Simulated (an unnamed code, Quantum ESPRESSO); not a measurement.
**RbCl (Pm-3m): faulty phonon inputs**

Wanted: the program's answer to mistakes in the inputs for RbCl (Pm-3m).

Main program and level: Quantum ESPRESSO 7.5; DFT LDA, scalar-relativistic, plane waves, GBRV ultrasoft pseudopotentials.

**1. The structure**

The structure is cubic, space group Pm-3m (No. 221). The conventional cell has a = 3.783 Å, b = 3.783 Å, c = 3.783 Å, α = 90.00°, β = 90.00°, γ = 90.00°. Nearest to Rb lie 8 Cl at 3.28 Å. Nearest to Cl lie 8 Rb at 3.28 Å. Farther neighbours and most contacts between anions are not listed.

**2. Ground state**

The response is built on this ground state, so it is converged far tighter than an energy would need. With a gap, occupations are fixed, which also allows the response to an electric field.

Contents of scf.in:

```
&control
   calculation = 'scf'
   prefix = 'x'
   outdir = './tmp'
   pseudo_dir = './pseudo'
   tprnfor = .true.
   tstress = .true.
/
&system
   ibrav = 1
   celldm(1) = 7.14872418
   nat = 2
   ntyp = 2
   ecutwfc = 40.0
   ecutrho = 240.0
   occupations = 'fixed'
   nbnd = 10
/
&electrons
   conv_thr = 1.0d-12
   mixing_beta = 0.7
   electron_maxstep = 100
/
ATOMIC_SPECIES
 Rb     85.4678  Rb.upf
 Cl     35.4500  Cl.upf
ATOMIC_POSITIONS crystal
 Rb     0.000000000   0.000000000   0.000000000
 Cl     0.500000000   0.500000000   0.500000000
K_POINTS automatic
 6 6 6 0 0 0
```

Started as:

```console
OMP_NUM_THREADS=1 mpirun -n 2 pw.x -nk 2 -in scf.in > scf.out
```

Output:

```text
[banners, grids, parts of the stress and lines that vanish by symmetry left out]
Program PWSCF v.7.5
     bravais-lattice index     =            1
     lattice parameter (alat)  =       7.1487  a.u.
[...]
kinetic-energy cutoff     =      40.0000  Ry
     charge density cutoff     =     240.0000  Ry
     scf convergence threshold =      1.0E-12
[...]
Exchange-correlation=  SLA  PZ   NOGX NOGC
                           (   1   1   0   0   0   0   0)
[...]
48 Sym. Ops., with inversion, found
[...]
number of k points=    20
[...]
End of self-consistent calculation
[...]
highest occupied, lowest unoccupied level (ev):     3.4770    8.5856
!    total energy              =     -86.84015979 Ry
[...]
convergence has been achieved in  10 iterations
[...]
atom    1 type  1   force =     0.00000000    0.00000000    0.00000000
     atom    2 type  2   force =     0.00000000    0.00000000    0.00000000
     Total force =     0.000000     Total SCF correction =     0.000000
[...]
total   stress  (Ry/bohr**3)                   (kbar)     P=        0.02
[...]
XML data file, charge density, pseudopotentials, collected wavefunctions

   JOB DONE.
```

Run time: 6.2 s. Hardware: 2 MPI ranks of Intel Xeon Platinum 8488C (Sapphire Rapids), shared host.

This step gave:

| Property | Result |
| --- | --- |
| volume per atom | 27.07 Å³ |
| pressure | 0.002 GPa |
| gap on the k-mesh | 5.109 eV |

The cell stands at 0.002 GPa, close enough for phonons.

**3. Linear response on the mesh**

Linear response treats each wavevector in the unit cell, with no supercell; the 2×2×2 mesh fixes the range of the force constants to be had.

Contents of ph.in:

```
phonons
&inputph
   prefix = 'x'
   outdir = './tmp'
   fildyn = 'x.dyn'
   tr2_ph = 1.0d-18
   epsil = .true.
   ldisp = .true.
   nq1 = 2
   nq2 = 2
   nq3 = 2
/
```

Started as:

```console
OMP_NUM_THREADS=1 mpirun -n 2 ph.x -nk 2 -in ph.in > ph.out
```

Output:

```text
[banners, grids, parts of the stress and lines that vanish by symmetry left out]
[banner, memory and clock lines left out]
Program PHONON v.7.5

     ./tmp/x.save/

     IMPORTANT: XC functional enforced from input :
     Exchange-correlation= PZ
                           (   1   1   0   0   0   0   0)
     Any further DFT definition will be discarded
     Please, verify this is what you really want

     G-vector sticks info

     negative rho (up, down):  7.855E-02 0.000E+00
     Reading collected, re-writing distributed wavefunctions in ./tmp/

     Dynamical matrices for ( 2, 2, 2)  uniform grid of q-points
     (   4 q-points):
       N         xq(1)         xq(2)         xq(3)
       1   0.000000000   0.000000000   0.000000000
       2   0.000000000   0.000000000  -0.500000000
[...]
Number and degeneracy of irreps per q-point
       N         xq(1)         xq(2)         xq(3)   N irreps
       1   0.000000000   0.000000000   0.000000000       2
        3   3
       2   0.000000000   0.000000000  -0.500000000       4
[...]
3   0.000000000  -0.500000000  -0.500000000       4
[...]
4  -0.500000000  -0.500000000  -0.500000000       2
        3   3

     Calculation of q =    0.0000000   0.0000000   0.0000000

     phonons

     bravais-lattice index     =            1
     lattice parameter (alat)  =       7.1487  a.u.
     unit-cell volume          =     365.3302 (a.u.)^3
     number of atoms/cell      =            2
     number of atomic types    =            2
     kinetic-energy cut-off    =      40.0000  Ry
     charge density cut-off    =     240.0000  Ry
     convergence threshold     =      1.0E-18
     beta                      =       0.7000
     number of iterations used =            4
     Exchange-correlation= PZ
                           (   1   1   0   0   0   0   0)

     celldm(1)=    7.14872  celldm(2)=    0.00000  celldm(3)=    0.00000
     celldm(4)=    0.00000  celldm(5)=    0.00000  celldm(6)=    0.00000

     crystal axes: (cart. coord. in units of alat)
               a(1) = (  1.0000  0.0000  0.0000 )
               a(2) = (  0.0000  1.0000  0.0000 )
               a(3) = (  0.0000  0.0000  1.0000 )

     reciprocal axes: (cart. coord. in units 2 pi/alat)
               b(1) = (  1.0000  0.0000  0.0000 )
               b(2) = (  0.0000  1.0000  0.0000 )
               b(3) = (  0.0000  0.0000  1.0000 )

     Atoms inside the unit cell:

     Cartesian axes

     site n.  atom      mass           positions (alat units)
        1  Rb     85.4678   tau(    1) = (    0.00000    0.00000    0.00000  )
        2  Cl     35.4500   tau(    2) = (    0.50000    0.50000    0.50000  )

     Computing dynamical matrix for
                    q = (   0.0000000   0.0000000   0.0000000 )

     49 Sym.Ops. (with q -> -q+G )

     G cutoff =  310.6766  (  22983 G-vectors)     FFT grid: ( 36, 36, 36)
     G cutoff =  207.1178  (  12533 G-vectors)  smooth grid: ( 30, 30, 30)
     number of k points=    20

     PseudoPot. # 1 for Rb read from file:
     ./pseudo/Rb.upf
     Pseudo is Ultrasoft + core correction, Zval =  9.0

     PseudoPot. # 2 for Cl read from file:
     ./pseudo/Cl.upf
     Pseudo is Ultrasoft + core correction, Zval =  7.0

     Mode symmetry, O_h (m-3m)  point group:

     Electric field:
     Dielectric constant
     Born effective charges in two ways

     Atomic displacements:
     There are    2 irreducible representations

     Representation     1      3 modes -  To be done

     Representation     2      3 modes -  To be done

     Alpha used in Ewald sum =   2.4000

     negative rho (up, down):  7.855E-02 0.000E+00

     Electric Fields Calculation

      thresh= 1.000E-02 alpha_mix =  0.700 |ddv_scf|^2 =  1.642E-07

      [... iterations left out ...]
      thresh= 4.006E-10 alpha_mix =  0.700 |ddv_scf|^2 =  1.748E-20

     End of electric fields calculation

          Dielectric constant in cartesian axis

          (       2.913309389       0.000000000       0.000000000 )
          (       0.000000000       2.913309389       0.000000000 )
          (       0.000000000       0.000000000       2.913309389 )

          Effective charges (d Force / dE) in cartesian axis without acoustic sum rule applied (asr)

           atom    1  Rb    Mean Z*:        1.23314
      Ex  (        1.23314        0.00000        0.00000 )
      Ey  (        0.00000        1.23314        0.00000 )
      Ez  (        0.00000        0.00000        1.23314 )
           atom    2  Cl    Mean Z*:       -1.23685
      Ex  (       -1.23685        0.00000        0.00000 )
      Ey  (        0.00000       -1.23685        0.00000 )
      Ez  (        0.00000        0.00000       -1.23685 )

          Effective charges Sum: Mean:       -0.00370
             -0.00370        0.00000        0.00000
              0.00000       -0.00370        0.00000
              0.00000        0.00000       -0.00370

          Effective charges (d Force / dE) in cartesian axis with asr applied:
           atom    1  Rb    Mean Z*:        1.23500
      E*x (        1.23500        0.00000        0.00000 )
      E*y (        0.00000        1.23500        0.00000 )
      E*z (        0.00000        0.00000        1.23500 )
           atom    2  Cl    Mean Z*:       -1.23500
      E*x (       -1.23500        0.00000        0.00000 )
      E*y (        0.00000       -1.23500        0.00000 )
      E*z (        0.00000        0.00000       -1.23500 )

     Representation #   1 modes #   1   2   3

     Self-consistent Calculation

[...]
[... iterations left out ...]
[...]
End of self-consistent calculation

     Convergence has been achieved

     Representation #   2 modes #   4   5   6

     Self-consistent Calculation

[...]
End of self-consistent calculation

     Convergence has been achieved

     Number of q in the star =    1
     List of q in the star:
[...]
Dielectric constant in cartesian axis

          (       2.913309389       0.000000000       0.000000000 )
          (       0.000000000       2.913309389       0.000000000 )
          (       0.000000000       0.000000000       2.913309389 )

          Effective charges (d Force / dE) in cartesian axis without acoustic sum rule applied (asr)

           atom    1  Rb    Mean Z*:        1.23314
      Ex  (        1.23314        0.00000        0.00000 )
      Ey  (        0.00000        1.23314        0.00000 )
      Ez  (        0.00000        0.00000        1.23314 )
           atom    2  Cl    Mean Z*:       -1.23685
      Ex  (       -1.23685        0.00000        0.00000 )
      Ey  (        0.00000       -1.23685        0.00000 )
      Ez  (        0.00000        0.00000       -1.23685 )

          Effective charges Sum: Mean:       -0.00370
             -0.00370        0.00000        0.00000
              0.00000       -0.00370        0.00000
              0.00000        0.00000       -0.00370

          Effective charges (d Force / dE) in cartesian axis with asr applied:
           atom    1  Rb    Mean Z*:        1.23500
      E*x (        1.23500        0.00000        0.00000 )
      E*y (        0.00000        1.23500        0.00000 )
      E*z (        0.00000        0.00000        1.23500 )
           atom    2  Cl    Mean Z*:       -1.23500
      E*x (       -1.23500        0.00000        0.00000 )
      E*y (        0.00000       -1.23500        0.00000 )
      E*z (        0.00000        0.00000       -1.23500 )

          Effective charges (d P / du) in cartesian axis

           atom      1Rb
      Px  (        1.23314        0.00000        0.00000 )
      Py  (        0.00000        1.23314        0.00000 )
      Pz  (        0.00000        0.00000        1.23314 )
           atom      2Cl
      Px  (       -1.23685        0.00000        0.00000 )
      Py  (        0.00000       -1.23685        0.00000 )
      Pz  (        0.00000        0.00000       -1.23685 )

     Diagonalizing the dynamical matrix

     q = (    0.000000000   0.000000000   0.000000000 )

 **************************************************************************
     freq (    1) =      -0.139685 [THz] =      -4.659382 [cm-1]
     freq (    2) =      -0.139685 [THz] =      -4.659382 [cm-1]
     freq (    3) =      -0.139685 [THz] =      -4.659382 [cm-1]
     freq (    4) =       3.610597 [THz] =     120.436564 [cm-1]
     freq (    5) =       3.610597 [THz] =     120.436564 [cm-1]
     freq (    6) =       3.610597 [THz] =     120.436564 [cm-1]
 **************************************************************************

     Mode symmetry, O_h (m-3m)  point group:

     freq (   1-   3) =         -4.7  [cm-1]   --> T_1u G_15  G_4- I
     freq (   4-   6) =        120.4  [cm-1]   --> T_1u G_15  G_4- I

     Calculation of q =    0.0000000   0.0000000  -0.5000000
     [... set-up and bands at k+q left out ...]

     Mode symmetry, D_4h(4/mmm) point group:

     Atomic displacements:
     There are    4 irreducible representations

[...]
Message from routine init_vloc:
     Interpolation table for Vloc re-allocated

     Alpha used in Ewald sum =   2.4000

     negative rho (up, down):  7.855E-02 0.000E+00

     Representation #   1 mode #   1

[...]
Convergence has been achieved

     Representation #   2 modes #   2   3

[...]
Convergence has been achieved

     Representation #   3 mode #   4

[...]
Convergence has been achieved

     Representation #   4 modes #   5   6

[...]
Convergence has been achieved

     Number of q in the star =    3
     List of q in the star:
[...]
Diagonalizing the dynamical matrix

     q = (    0.000000000   0.000000000  -0.500000000 )

[...]
freq (    1) =       1.813693 [THz] =      60.498300 [cm-1]
     freq (    2) =       1.813693 [THz] =      60.498300 [cm-1]
     freq (    3) =       3.144838 [THz] =     104.900492 [cm-1]
     freq (    4) =       3.144838 [THz] =     104.900492 [cm-1]
     freq (    5) =       3.395099 [THz] =     113.248299 [cm-1]
     freq (    6) =       5.029594 [THz] =     167.769209 [cm-1]
[...]
Mode symmetry, D_4h(4/mmm) point group:

     freq (   1-   2) =         60.5  [cm-1]   --> E_u  X_5' M_5'
     freq (   3-   4) =        104.9  [cm-1]   --> E_g  X_5  M_5
     freq (   5-   5) =        113.2  [cm-1]   --> A_2u X_4' M_4'
     freq (   6-   6) =        167.8  [cm-1]   --> A_1g X_1  M_1

     Calculation of q =    0.0000000  -0.5000000  -0.5000000
     [... set-up and bands at k+q left out ...]

     Mode symmetry, D_4h(4/mmm) point group:

     Atomic displacements:
     There are    4 irreducible representations

[...]
Alpha used in Ewald sum =   2.4000

     negative rho (up, down):  7.855E-02 0.000E+00

     Representation #   1 mode #   1

[...]
Convergence has been achieved

     Representation #   2 mode #   2

[...]
Convergence has been achieved

     Representation #   3 modes #   3   4

[...]
Convergence has been achieved

     Representation #   4 modes #   5   6

[...]
Convergence has been achieved

     Number of q in the star =    3
     List of q in the star:
[...]
3  -0.500000000   0.000000000  -0.500000000

     Diagonalizing the dynamical matrix

     q = (    0.000000000  -0.500000000  -0.500000000 )

[...]
freq (    1) =       1.662739 [THz] =      55.462988 [cm-1]
     freq (    2) =       2.365796 [THz] =      78.914470 [cm-1]
     freq (    3) =       2.365796 [THz] =      78.914470 [cm-1]
     freq (    4) =       2.870293 [THz] =      95.742678 [cm-1]
     freq (    5) =       4.467407 [THz] =     149.016654 [cm-1]
     freq (    6) =       4.467407 [THz] =     149.016654 [cm-1]
[...]
Mode symmetry, D_4h(4/mmm) point group:

     freq (   1-   1) =         55.5  [cm-1]   --> A_2u X_4' M_4'
     freq (   2-   3) =         78.9  [cm-1]   --> E_u  X_5' M_5'
     freq (   4-   4) =         95.7  [cm-1]   --> B_1u X_2' M_2'
     freq (   5-   6) =        149.0  [cm-1]   --> E_u  X_5' M_5'

     Calculation of q =   -0.5000000  -0.5000000  -0.5000000
     [... set-up and bands at k+q left out ...]

     Mode symmetry, O_h (m-3m)  point group:

     Atomic displacements:
     There are    2 irreducible representations

     Representation     1      3 modes -  To be done

     Representation     2      3 modes -  To be done

     Alpha used in Ewald sum =   2.4000

     negative rho (up, down):  7.855E-02 0.000E+00

     Representation #   1 modes #   1   2   3

     Self-consistent Calculation

[...]
[... iterations left out ...]
[...]
End of self-consistent calculation

     Convergence has been achieved

     Representation #   2 modes #   4   5   6

     Self-consistent Calculation

      thresh= 1.000E-02 alpha_mix =  0.700 |ddv_scf|^2 =  1.305E-06

      [... iterations left out ...]
      thresh= 1.421E-10 alpha_mix =  0.700 |ddv_scf|^2 =  1.178E-20

     End of self-consistent calculation

     Convergence has been achieved

     Number of q in the star =    1
     List of q in the star:
          1  -0.500000000  -0.500000000  -0.500000000

     Diagonalizing the dynamical matrix

     q = (   -0.500000000  -0.500000000  -0.500000000 )

 **************************************************************************
     freq (    1) =       2.589778 [THz] =      86.385704 [cm-1]
     freq (    2) =       2.589778 [THz] =      86.385704 [cm-1]
     freq (    3) =       2.589778 [THz] =      86.385704 [cm-1]
     freq (    4) =       4.332396 [THz] =     144.513189 [cm-1]
     freq (    5) =       4.332396 [THz] =     144.513189 [cm-1]
     freq (    6) =       4.332396 [THz] =     144.513189 [cm-1]
 **************************************************************************

     Mode symmetry, O_h (m-3m)  point group:

     freq (   1-   3) =         86.4  [cm-1]   --> T_1u G_15  G_4-
     freq (   4-   6) =        144.5  [cm-1]   --> T_2g G_25' G_5+
```

Elapsed: 5.4 min, on 2 MPI ranks; 6.9 min of CPU time.

This step gave:

- miss of the charge sum rule: 0.003710 e
- largest acoustic frequency at the zone centre before the sum rule: -4.66 cm⁻¹
- highest optical zone-centre mode (no LO-TO term): 120.4 cm⁻¹
- lowest optical zone-centre mode: 120.4 cm⁻¹
- mean high-frequency dielectric constant: 2.913
- largest Born charge in size (third of the trace): 1.237 e
- lowest mode on the q mesh (acoustic ones at the zone centre apart): 55.46 cm⁻¹

Frequencies (cm⁻¹) at each irreducible wavevector; negative means imaginary. Frequencies by wavevector:

| q (fractions) | star | mode 1 | mode 2 | mode 3 | mode 4 | mode 5 | mode 6 |
| --- | --- | --- | --- | --- | --- | --- | --- |
| 0 0 0 | 1 | -4.66 | -4.66 | -4.66 | 120.4 | 120.4 | 120.4 |
| 0 0 -0.5 | 3 | 60.5 | 60.5 | 104.9 | 104.9 | 113.2 | 167.8 |
| 0 -0.5 -0.5 | 3 | 55.46 | 78.91 | 78.91 | 95.74 | 149 | 149 |
| -0.5 -0.5 -0.5 | 1 | 86.39 | 86.39 | 86.39 | 144.5 | 144.5 | 144.5 |

Optical modes; normalised displacements of the dynamical-matrix file. Modes at Γ, with each element's share of the kinetic energy:

| mode | frequency (cm⁻¹) | symmetry | Rb % | Cl % |
| --- | --- | --- | --- | --- |
| 1 | 120.4 | T1u | 29 | 71 |
| 2 | 120.4 | T1u | 29 | 71 |
| 3 | 120.4 | T1u | 29 | 71 |

Displacements in mode 2 (120.4 cm⁻¹), the largest set to 1:
```
Rb1  0.00  0.00 -0.42
Cl2  0.00  0.00  1.00
```

Born charge (rows field, columns displacement), before the sum rule (e), principal values of the symmetric part by kind of site:

| atom | atoms with these values | low | middle | high | mean |
| --- | --- | --- | --- | --- | --- |
| Rb1 | 1 | 1.23 | 1.23 | 1.23 | 1.23 |
| Cl2 | 1 | -1.24 | -1.24 | -1.24 | -1.24 |

In full for Cl2:

```
-1.24  0.00  0.00
 0.00 -1.24  0.00
 0.00  0.00 -1.24
```

High-frequency dielectric tensor:

```
2.91 0.00 0.00
0.00 2.91 0.00
0.00 0.00 2.91
```

The acoustic modes at Γ come out as far as 4.7 cm⁻¹ from zero, where they should vanish, a small numerical error; the Born charges miss their sum rule by 0.0037 e, which is good.

**4. Ground state: the stress asked of a hybrid functional under k-point pools**

scf.in: that of step 2 with these lines changed.

```diff
@@ -15,2 +15,3 @@
    ecutrho = 240.0
+   input_dft = 'pbe0'
    occupations = 'fixed'
@@ -19,5 +20,5 @@
 &electrons
-   conv_thr = 1.0d-12
+   conv_thr = 1.0d-10
    mixing_beta = 0.7
-   electron_maxstep = 100
+   electron_maxstep = 60
 /
@@ -30,2 +31,2 @@
 K_POINTS automatic
- 6 6 6 0 0 0
+ 2 2 2 0 0 0
```

Started as:

```console
OMP_NUM_THREADS=1 mpirun -n 2 pw.x -nk 2 -in scf.in > scf.out
```

Output:

```text
[banner, memory and clock lines left out]
Program PWSCF v.7.5

     IMPORTANT: XC functional enforced from input :
     Exchange-correlation= PBE0
                           (   6   4   8   4   0   0   0)
     EXX-fraction              =        0.25
     Any further DFT definition will be discarded
     Please, verify this is what you really want

     Message from routine setup :
     BEWARE: nonlinear core correction is not consistent with hybrid XC

 %%%%%%%%%%%%%%%%%%%%%%%%%%%%%%%%%%%%%%%%%%%%%%%%%%%%%%%%%%%%%%%%%%%%%%%%%%%%%%
     Error in routine setup (1):
     stress for hybrid functionals not available with pools
 %%%%%%%%%%%%%%%%%%%%%%%%%%%%%%%%%%%%%%%%%%%%%%%%%%%%%%%%%%%%%%%%%%%%%%%%%%%%%%

     stopping ...
[abort message of the MPI launcher left out]
[abort message of the MPI launcher left out]

```

Run time: 1.6 s. Hardware: 2 MPI ranks.

The program refused the input: “Error in routine setup (1): stress for hybrid functionals not available with pools”.

The fault: the stress asked of a hybrid functional under k-point pools.

Without stress or pools pw.x would run, but ph.x has no response for exact exchange either; displaced cells are the way.

**5. Summary of results**

| Item | Value |
| --- | --- |
| The stress asked of a hybrid functional under k-point pools (pw.x) | refused: Error in routine setup (1): stress for hybrid functionals not available with pools |

An error message ends the chain for the stress asked of a hybrid functional under k-point pools.

[Host names and launcher messages were left out of these logs when they were recorded.]

[Logs are printed without paths, hosts, clocks, repeated set-up lines and the standing remarks that a program may print on its own settings, such as how far it seeks lower states.]

[Hosts, paths, dates, database ids (printed as entryN), source tags and the programs' standing remarks are cut or masked in the printed files.]
